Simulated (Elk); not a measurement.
# Which kernel shows the exciton? All-electron spectra of SrCl2 (Fm-3m)

Wanted: ε₂ and ε(0) of SrCl2 (Fm-3m) at five levels, with cost.

Main program and level: Elk 11.2.3 (patched build); PBE with a scissors shift, linear response and BSE, all-electron APW+lo.

## (1) Set-up

The structure is cubic, space group Fm-3m (No. 225). Conventional cell: a = 6.977 Å, b = 6.977 Å, c = 6.977 Å, α = 90.00°, β = 90.00°, γ = 90.00°. Sr has 8 Cl at 3.02 Å nearest. Cl has 4 Sr at 3.02 Å nearest. Farther neighbours and most contacts between anions are not listed.

Structure file:

```cif
data_structure
_symmetry_space_group_name_H-M 'Fm-3m'
_symmetry_Int_Tables_number 225
_cell_length_a 6.9767
_cell_length_b 6.9767
_cell_length_c 6.9767
_cell_angle_alpha 90.000
_cell_angle_beta 90.000
_cell_angle_gamma 90.000
_cell_volume 339.59
loop_
_atom_site_label
_atom_site_type_symbol
_atom_site_symmetry_multiplicity
_atom_site_Wyckoff_symbol
_atom_site_fract_x
_atom_site_fract_y
_atom_site_fract_z
_atom_site_occupancy
Sr1 Sr 4 a 0.00000 0.00000 0.00000 1
Cl1 Cl 8 c 0.25000 0.75000 0.75000 1
```

The cell and positions come from the Crystallography Open Database and are kept as given unless a step says otherwise.

## (2) Ground state

Contents of elk.in:

```
tasks
  0

xctype
  20

rgkmax
  8.5

gmaxvr
  18.0

lmaxapw
  10

lmaxo
  8

nxlo
  2

lorbcnd
  .true.

autolinengy
  .true.

tshift
  .false.

ngridk
  6 6 6

swidth
  0.0005

maxscl
  80

sppath
  './'

avec
  -0.0000000000 6.5920261268 6.5920261268
  6.5920261268 -0.0000000000 6.5920261268
  6.5920261268 6.5920261268 -0.0000000000

atoms
  2
  'Sr.in'
  1
  0.0000000000 0.0000000000 0.0000000000
  'Cl.in'
  2
  0.2500000000 0.2500000000 0.2500000000
  0.7500000000 0.7500000000 0.7500000000
```

The run is started by

```console
$ OMP_NUM_THREADS=4 elk > log
```

Numbers of over 12 decimals in the logs are rounded to 6 here.

Output:

```text
┌─────────────────────────┐
│ Elk code version 11.2.3 │
└─────────────────────────┘

All units are atomic (Hartree, Bohr, etc.)

┌─────────────────────────────────────────────────┐
│ Ground-state run starting from atomic densities │
└─────────────────────────────────────────────────┘

Lattice vectors :
  -0.000000000       6.592026127       6.592026127
   6.592026127      -0.000000000       6.592026127
   6.592026127       6.592026127      -0.000000000

Reciprocal lattice vectors :
 -0.4765746666      0.4765746666      0.4765746666
  0.4765746666     -0.4765746666      0.4765746666
  0.4765746666      0.4765746666     -0.4765746666

Unit cell volume      :    572.9104654
Brillouin zone volume :   0.4329650590

Muffin-tin inner radius fraction :   0.1000000000E-01

Nuclei treated as point charges

Species : 1 (Sr)
 parameters loaded from : Sr.in
 name : strontium
 nuclear charge    :   -38.00000000
 electronic charge :    38.00000000
 atomic mass :    159721.4892
 muffin-tin radius :    2.600000000
 number of radial points in muffin-tin :   1193
 inner part over the whole radius :   0.9909106339E-02
 number on inner part of muffin-tin    :    847
 approximate nuclear radius :   0.8067967193E-04
 number of mesh points to nuclear radius :    415
 atomic positions (lattice), magnetic fields (Cartesian) :
  1 :   0.00000000  0.00000000  0.00000000    0.00000000  0.00000000  0.00000000

Species : 2 (Cl)
 parameters loaded from : Cl.in
 name : chlorine
 nuclear charge    :   -17.00000000
 electronic charge :    17.00000000
 atomic mass :    64626.86550
 muffin-tin radius :    2.200000000
 number of radial points in muffin-tin :    793
 inner part over the whole radius :   0.9992010025E-02
 number on inner part of muffin-tin    :    555
 approximate nuclear radius :   0.6305718926E-04
 number of mesh points to nuclear radius :    253
 atomic positions (lattice), magnetic fields (Cartesian) :
  1 :   0.25000000  0.25000000  0.25000000    0.00000000  0.00000000  0.00000000
  2 :  -0.25000000 -0.25000000 -0.25000000    0.00000000  0.00000000  0.00000000

Total number of atoms per unit cell :    3
Total muffin-tin volume :    162.8266528
 ratio of muffin-tin to unit cell volume :   0.2842095976

Spin treatment :
 spin-unpolarised

Number of Bravais lattice symmetries :   48
Number of crystal symmetries         :   48
Crystal has inversion symmetry
Real symmetric eigensolver will be used

k-point grid :      6     6     6
k-point offset :    0.000000000       0.000000000       0.000000000
k-point set is reduced with full crystal symmetry group
Total number of k-points :       16

Muffin-tin radius times maximum |G+k| :    8.500000000
 using average radius
Maximum |G+k| for APW functions       :    3.642857143
Maximum (1/2)|G+k|²                   :    6.635204082
Maximum |G| for potential and density :    18.00000000
[...]
electron kinetic            :      4204.2058491304
 core electron kinetic       :      4118.7252739217
 Coulomb                     :     -8146.2084653571
 Coulomb potential           :     -6389.7547704033
 nuclear-nuclear             :     -454.05839712825
 electron-nuclear            :     -9001.6158845650
 Hartree                     :      1309.4658163361
 Madelung                    :     -4951.3310801555
 xc potential                :     -219.51273192428
 exchange                    :     -158.61249435431
 correlation                 :     -3.225386
 electron entropic           :    -0.10315834642063E-11
 total energy                :     -4103.8404968558

Difference between fixed linearisation and Fermi energies (dlefe) :  -0.5522500390E-01

Density of states at Fermi energy :   0.1999087364E-06
 (states/Hartree/unit cell)

Estimated indirect band gap :   0.2131381403
 from k-point 13 to k-point 1
Estimated direct band gap   :   0.2241255723
 at k-point 1

Charges :
 core                        :    48.00000000
 valence                     :    24.00000000
 interstitial                :    4.560731361
 muffin-tins (core leakage)
  species : 1 (Sr)
   atom 1                    :    35.85027050     (  0.2828936350E-04)
  species : 2 (Cl)
   atom 1                    :    15.79449907     (  0.1486525848E-04)
   atom 2                    :    15.79449907     (  0.1486525848E-04)
 total in muffin-tins        :    67.43926864
 total calculated charge     :    72.00001296
 total charge                :    72.00000000
 error                       :   0.1296268657E-04

[... loops left out ...]

┌──────────────────┐
│ Loop number : 15 │
└──────────────────┘

Energies :
 Fermi                       :     0.62354799585764E-01
 sum of occupied eigenvalues :     -2395.7017510635
 electron kinetic            :      4203.2370789142
 core electron kinetic       :      4117.8702152961
 Coulomb                     :     -8144.6434152159
 Coulomb potential           :     -6388.8352114689
 nuclear-nuclear             :     -454.05839712825
 electron-nuclear            :     -8999.1486511062
 Hartree                     :      1308.5636330186
 Madelung                    :     -4950.2258094814
 xc potential                :     -210.10361850885
 exchange                    :     -158.49811196569
 correlation                 :     -3.225540
 electron entropic           :    -0.10287589707109E-11
 total energy                :     -4103.1299880233

Difference between fixed linearisation and Fermi energies (dlefe) :  -0.5757067428E-01

Density of states at Fermi energy :   0.1999079692E-06
 (states/Hartree/unit cell)

Estimated indirect band gap :   0.1965428013
 from k-point 13 to k-point 1
Estimated direct band gap   :   0.2025979383
 at k-point 13

Charges :
 core                        :    48.00000000
 valence                     :    24.00000000
 interstitial                :    4.668495108
 muffin-tins (core leakage)
  species : 1 (Sr)
   atom 1                    :    35.90865124     (  0.2809703222E-04)
  species : 2 (Cl)
   atom 1                    :    15.71142682     (  0.1523211071E-04)
   atom 2                    :    15.71142682     (  0.1523211071E-04)
 total in muffin-tins        :    67.33150489
 total calculated charge     :    72.00000931
 total charge                :    72.00000000
 error                       :   0.9313582652E-05

┌──────────────────────────────┐
│ Self-consistent loop stopped │
└──────────────────────────────┘

Wrote STATE.OUT
```

It took 21 s on 4 threads of Arm Neoverse V1, shared host; peak memory 0.29 GiB.

Gap 5.35 eV, least direct gap 5.51 eV on this mesh.

## (3) TB09 potential

The TB09 potential is fitted to give wider gaps than a GGA at the cost of a density functional; the difference of the two least direct gaps sets the scissors shift.

Changes to elk.in since step 2:

```diff
@@ -4,3 +4,3 @@
 xctype
-  20
+  100 208 12
 
@@ -18,9 +18,3 @@
 
-nxlo
-  2
-
 lorbcnd
-  .true.
-
-autolinengy
   .true.
@@ -37,3 +31,12 @@
 maxscl
-  80
+  35
+
+mixtype
+  3
+
+epspot
+  1.e-5
+
+epsengy
+  1.0
```

The run is started by

```console
$ OMP_NUM_THREADS=4 elk > log
```

Output:

```text
┌─────────────────────────┐
│ Elk code version 11.2.3 │
└─────────────────────────┘

All units are atomic (Hartree, Bohr, etc.)

┌─────────────────────────────────────────────────┐
│ Ground-state run starting from atomic densities │
└─────────────────────────────────────────────────┘

Lattice vectors :
  -0.000000000       6.592026127       6.592026127
   6.592026127      -0.000000000       6.592026127
   6.592026127       6.592026127      -0.000000000

Reciprocal lattice vectors :
 -0.4765746666      0.4765746666      0.4765746666
[...]
muffin-tins (core leakage)
  species : 1 (Sr)
   atom 1                    :    35.91573446     (  0.2527538952E-04)
  species : 2 (Cl)
   atom 1                    :    15.88887710     (  0.1431995143E-04)
   atom 2                    :    15.88887710     (  0.1431995143E-04)
 total in muffin-tins        :    67.69348866
 total calculated charge     :    72.00003988
 total charge                :    72.00000000
 error                       :   0.3987954859E-04

Tran-Blaha '09 constant c :    1.364834923

┌──────────────────────────────┐
│ Self-consistent loop stopped │
└──────────────────────────────┘

Wrote STATE.OUT
[key lines of the parts left out:]
total energy                :     -3940.8813467047
```

Run time: 71 s. Hardware: 4 threads; peak memory 0.3 GiB.

Gap 7.56 eV, least direct gap 7.56 eV on this mesh. The potential's own target was not met, but the gap had settled. The shift taken is 2.047 eV.

## (4) Shifted mesh for spectra

Spectra converge faster on a mesh shifted off the symmetry points, so the states are solved again there.

Changes to elk.in since step 3:

```diff
@@ -4,3 +4,3 @@
 xctype
-  100 208 12
+  20
 
@@ -18,3 +18,9 @@
 
+nxlo
+  2
+
 lorbcnd
+  .true.
+
+autolinengy
   .true.
@@ -25,3 +31,3 @@
 ngridk
-  6 6 6
+  4 4 4
 
@@ -31,12 +37,9 @@
 maxscl
-  35
+  80
 
-mixtype
-  3
+vkloff
+  0.05 0.15 0.25
 
-epspot
-  1.e-5
-
-epsengy
-  1.0
+nempty
+  10
```

The run is started by

```console
$ OMP_NUM_THREADS=4 elk > log
```

Output:

```text
┌─────────────────────────┐
│ Elk code version 11.2.3 │
└─────────────────────────┘

All units are atomic (Hartree, Bohr, etc.)

┌─────────────────────────────────────────────────┐
│ Ground-state run starting from atomic densities │
└─────────────────────────────────────────────────┘

Lattice vectors :
  -0.000000000       6.592026127       6.592026127
   6.592026127      -0.000000000       6.592026127
   6.592026127       6.592026127      -0.000000000

Reciprocal lattice vectors :
 -0.4765746666      0.4765746666      0.4765746666
[...]
interstitial                :    4.668487328
 muffin-tins (core leakage)
  species : 1 (Sr)
   atom 1                    :    35.90865011     (  0.2809714830E-04)
  species : 2 (Cl)
   atom 1                    :    15.71143128     (  0.1523211438E-04)
   atom 2                    :    15.71143128     (  0.1523211438E-04)
 total in muffin-tins        :    67.33151267
 total calculated charge     :    72.00001088
 total charge                :    72.00000000
 error                       :   0.1087845091E-04

┌──────────────────────────────┐
│ Self-consistent loop stopped │
└──────────────────────────────┘

Wrote STATE.OUT
[key lines of the parts left out:]
total energy                :     -4103.1299866316
```

It took 61 s on 4 threads; peak memory 0.32 GiB; 3.7 min of CPU time.

Gap 5.43 eV, least direct gap 5.56 eV on this mesh.

## (5) Independent particles

The simplest spectrum: a sum over transitions, no local fields.

Changes to elk.in since step 4:

```diff
@@ -1,3 +1,4 @@
 tasks
-  0
+  120
+  121
 
@@ -33,8 +34,2 @@
 
-swidth
-  0.0005
-
-maxscl
-  80
-
 vkloff
@@ -44,2 +39,20 @@
   10
+
+swidth
+  0.00551
+
+scissor
+  0.07522
+
+gmaxrf
+  2.5
+
+wplot
+  331 100 0
+  0.0 0.6086
+
+optcomp
+  1 1
+  2 2
+  3 3
```

The run is started by

```console
$ OMP_NUM_THREADS=4 elk > log
```

Output:

```text
┌─────────────────────────────────┐
│ Elk code version 11.2.3 started │
└─────────────────────────────────┘

Info(readinput): the functional depends on the density's gradient
 muffin-tin radial points multiplied by    2.00000
 (not where nrmtscf is given)

┌────────────────────┐
│ Current task : 120 │
└────────────────────┘

Info(genpmat): 1 of 64 k-points
Info(genpmat): 2 of 64 k-points
[... further progress lines ...]

Info(writepmat):
 momentum matrix elements written to file PMAT.OUT

┌────────────────────┐
│ Current task : 121 │
└────────────────────┘
Info(dielectric): 1 of 64 k-points
Info(dielectric): 2 of 64 k-points
[... further progress lines ...]

Info(dielectric):
 dielectric tensor written to EPSILON_ij.OUT
 optical conductivity written to SIGMA_ij.OUT
 for components
  i = 1, j = 1
  i = 2, j = 2
  i = 3, j = 3

┌──────────────────┐
│ Elk code stopped │
└──────────────────┘
```

It took 3.3 s on 4 threads; peak memory 0.21 GiB.

ε(0) = 2.82, tallest peak 6.64 at 9.91 eV.

## (6) RPA with local fields

Local fields come in through the Hartree kernel.

Changes to elk.in since step 5:

```diff
@@ -1,4 +1,3 @@
 tasks
-  120
-  121
+  320
 
@@ -47,3 +46,3 @@
 gmaxrf
-  2.5
+  1.5
 
@@ -57,2 +56,5 @@
   3 3
+
+fxctype
+  1
```

The run is started by

```console
$ OMP_NUM_THREADS=4 elk > log
```

Output:

```text
┌─────────────────────────────────┐
│ Elk code version 11.2.3 started │
└─────────────────────────────────┘

Info(readinput): the functional depends on the density's gradient
 muffin-tin radial points multiplied by    2.00000
 (not where nrmtscf is given)

┌────────────────────┐
│ Current task : 320 │
└────────────────────┘
Info(tddftlr): 1 of 64 k-points
Info(tddftlr): 2 of 64 k-points
[... further progress lines ...]

Info(tddftlr):
 Dielectric tensor written to EPSILON_TDDFT_ij.OUT
 Inverse written to EPSINV_TDDFT_ij.OUT
 Macroscopic part written to EPSM_TDDFT_ij.OUT
 for components
  i = 1, j = 1
  i = 2, j = 2
  i = 3, j = 3

 Faraday angle parameters Δδ and Δβ written to FARADAY.OUT
 MOKE Kerr angle written to KERR_TDDFT.OUT
 Magnetic linear dichroism (MLD) spectrum written to MLD.OUT

 Note that the q-vector is zero and therefore the head of the
 tensor is a 3 × 3 matrix and the wings are 3 × ngrf matrices

┌──────────────────┐
│ Elk code stopped │
└──────────────────┘
```

Wall time 14 s (4 threads); peak memory 0.24 GiB; 52 s of CPU time.

ε(0) = 2.47, tallest peak 4.74 at 9.96 eV.

## (7) Bootstrap kernel

The bootstrap kernel is long-ranged and tied to the screening, and can bind an exciton.

Changes to elk.in since step 6:

```diff
@@ -58,3 +58,3 @@
 fxctype
-  1
+  210
```

The run is started by

```console
$ OMP_NUM_THREADS=4 elk > log
```

Output:

```text
┌─────────────────────────────────┐
│ Elk code version 11.2.3 started │
└─────────────────────────────────┘

Info(readinput): the functional depends on the density's gradient
 muffin-tin radial points multiplied by    2.00000
 (not where nrmtscf is given)

┌────────────────────┐
│ Current task : 320 │
└────────────────────┘
Info(tddftlr): 1 of 64 k-points
Info(tddftlr): 2 of 64 k-points
[... further progress lines ...]
Info(tddftlr): done 10 bootstrap iterations
 head of matrix v⁻¹⸍² f_xc v⁻¹⸍² :   0.2591885912
  multiplied by -4π gives α :   -3.257059897

Info(tddftlr):
 Dielectric tensor written to EPSILON_TDDFT_ij.OUT
 Inverse written to EPSINV_TDDFT_ij.OUT
 Macroscopic part written to EPSM_TDDFT_ij.OUT
 for components
  i = 1, j = 1
  i = 2, j = 2
  i = 3, j = 3

 Faraday angle parameters Δδ and Δβ written to FARADAY.OUT
 MOKE Kerr angle written to KERR_TDDFT.OUT
 Magnetic linear dichroism (MLD) spectrum written to MLD.OUT

 Note that the q-vector is zero and therefore the head of the
 tensor is a 3 × 3 matrix and the wings are 3 × ngrf matrices

┌──────────────────┐
│ Elk code stopped │
└──────────────────┘
```

It took 14 s on 4 threads; peak memory 0.24 GiB; 53 s of CPU time.

ε(0) = 2.90, tallest peak 9.98 at 8.96 eV.

## (8) Adiabatic LDA kernel

A local kernel lacks the 1/q² term that binds excitons in a solid.

Changes to elk.in since step 7:

```diff
@@ -58,3 +58,3 @@
 fxctype
-  210
+  3
```

The run is started by

```console
$ OMP_NUM_THREADS=4 elk > log
```

Output:

```text
┌─────────────────────────────────┐
│ Elk code version 11.2.3 started │
└─────────────────────────────────┘

Info(readinput): the functional depends on the density's gradient
 muffin-tin radial points multiplied by    2.00000
 (not where nrmtscf is given)

┌────────────────────┐
│ Current task : 320 │
└────────────────────┘
Info(tddftlr): 1 of 64 k-points
Info(tddftlr): 2 of 64 k-points
[... further progress lines ...]

Info(tddftlr):
 Dielectric tensor written to EPSILON_TDDFT_ij.OUT
 Inverse written to EPSINV_TDDFT_ij.OUT
 Macroscopic part written to EPSM_TDDFT_ij.OUT
 for components
  i = 1, j = 1
  i = 2, j = 2
  i = 3, j = 3

 Faraday angle parameters Δδ and Δβ written to FARADAY.OUT
 MOKE Kerr angle written to KERR_TDDFT.OUT
 Magnetic linear dichroism (MLD) spectrum written to MLD.OUT

 Note that the q-vector is zero and therefore the head of the
 tensor is a 3 × 3 matrix and the wings are 3 × ngrf matrices

┌──────────────────┐
│ Elk code stopped │
└──────────────────┘
```

Elapsed: 18 s, on 4 threads; peak memory 0.24 GiB; 56 s of CPU time.

ε(0) = 2.59, tallest peak 5.04 at 9.96 eV.

## (9) Inverse dielectric matrix

The static inverse dielectric matrix screens the electron-hole attraction in the next steps.

Changes to elk.in since step 8:

```diff
@@ -1,3 +1,3 @@
 tasks
-  320
+  180
 
@@ -46,3 +46,3 @@
 gmaxrf
-  1.5
+  2.5
 
@@ -56,5 +56,2 @@
   3 3
-
-fxctype
-  3
```

The run is started by

```console
$ OMP_NUM_THREADS=4 elk > log
```

Output:

```text
┌─────────────────────────────────┐
│ Elk code version 11.2.3 started │
└─────────────────────────────────┘

Info(readinput): the functional depends on the density's gradient
 muffin-tin radial points multiplied by    2.00000
 (not where nrmtscf is given)

┌────────────────────┐
│ Current task : 180 │
└────────────────────┘

Info(epsinv): 1 of 8 q-points
Info(epsinv): 2 of 8 q-points
[... further progress lines ...]

Info(writeepsinv):
 inverse RPA dielectric function, ϵ⁻¹(G,G',q,w), written to EPSINV.OUT

┌──────────────────┐
│ Elk code stopped │
└──────────────────┘
```

Elapsed: 4.1 min, on 4 threads; peak memory 0.25 GiB.

## (10) BSE

Light makes an electron and a hole together. The Bethe-Salpeter equation adds their screened attraction and their exchange, in a window of bands around the gap.

Changes to elk.in since step 9:

```diff
@@ -1,3 +1,5 @@
 tasks
-  180
+  185
+  186
+  187
 
@@ -57,2 +59,8 @@
 
+nvbse
+  4
+
+ncbse
+  4
+
 sppath
```

The run is started by

```console
$ OMP_NUM_THREADS=4 elk > log
```

Output:

```text
┌─────────────────────────────────┐
│ Elk code version 11.2.3 started │
└─────────────────────────────────┘

Info(readinput): the functional depends on the density's gradient
 muffin-tin radial points multiplied by    2.00000
 (not where nrmtscf is given)

┌────────────────────┐
│ Current task : 185 │
└────────────────────┘

Info(writehmlbse): setting up BSE Hamiltonian matrix
Info(hmlxbse): 1 of 64 k-points
Info(hmlxbse): 2 of 64 k-points
[... further progress lines ...]

Info(writehmlbse): BSE Hamiltonian matrix written to HMLBSE.OUT

┌────────────────────┐
│ Current task : 186 │
└────────────────────┘
Info(writeevbse): diagonalising the BSE Hamiltonian matrix

Info(writeevbse):
 BSE eigenvectors and eigenvalues written to EVBSE.OUT
 BSE eigenvalues written to EIGVAL_BSE.OUT

┌────────────────────┐
│ Current task : 187 │
└────────────────────┘

Info(dielectric_bse):
 dielectric tensor written to EPSILON_BSE_ij.OUT
 for components
  i = 1, j = 1
  i = 2, j = 2
  i = 3, j = 3

┌──────────────────┐
│ Elk code stopped │
└──────────────────┘
```

The job ended after 2.5 min (4 threads; peak memory 0.28 GiB).

ε(0) = 1.90, tallest peak 6.88 at 7.35 eV; lowest state 6.613 eV.

The ε₂, BSE has structure finer than the step of the table below, so its rows give means over 0.5 eV, whole bins alone (the curve runs from 0 to 16.5 eV). Peaks (eV: height): 6.90: 4.41, 7.35: 6.88.

Broadening 0.15 eV; scissors 2.05 eV from TB09; shifted mesh; transition window only; mean of xx, yy and zz. Limits: finite bands, cutoff and mesh; exciton not shown settled in the k mesh. Table of ε₂, BSE by photon energy; means over each step:

```
photon energy (eV)  ε₂, BSE
               0.5  0.00228
               1.0  0.00467
               1.5  0.00733
               2.0   0.0104
               2.5   0.0142
               3.0   0.0191
               3.5   0.0257
               4.0   0.0351
               4.5   0.0496
               5.0   0.0743
               5.5    0.123
               6.0    0.249
               6.5    0.990
               7.0     3.72
               7.5     5.70
               8.0     3.63
               8.5     2.86
               9.0     1.67
               9.5    0.899
              10.0    0.641
              10.5    0.478
              11.0    0.272
              11.5   0.0841
              12.0   0.0553
              12.5   0.0334
              13.0   0.0235
              13.5   0.0183
              14.0   0.0148
              14.5   0.0123
              15.0   0.0103
              15.5  0.00882
              16.0  0.00762
```

(Continued in part 2 of 2.)

[Paths, hosts, dates, memory and timing lines, banners, echoed tables and standing remarks are left out of the program output.]

[Logs are printed without paths, hosts, clocks, repeated set-up lines and the standing remarks that a program may print on its own settings, such as how far it seeks lower states.]

[Runs of the session that timed out or met a known fault of the program may be left out.]

[Hosts, paths, dates, database ids (printed as entryN), source tags and the programs' standing remarks are cut or masked in the printed files.]
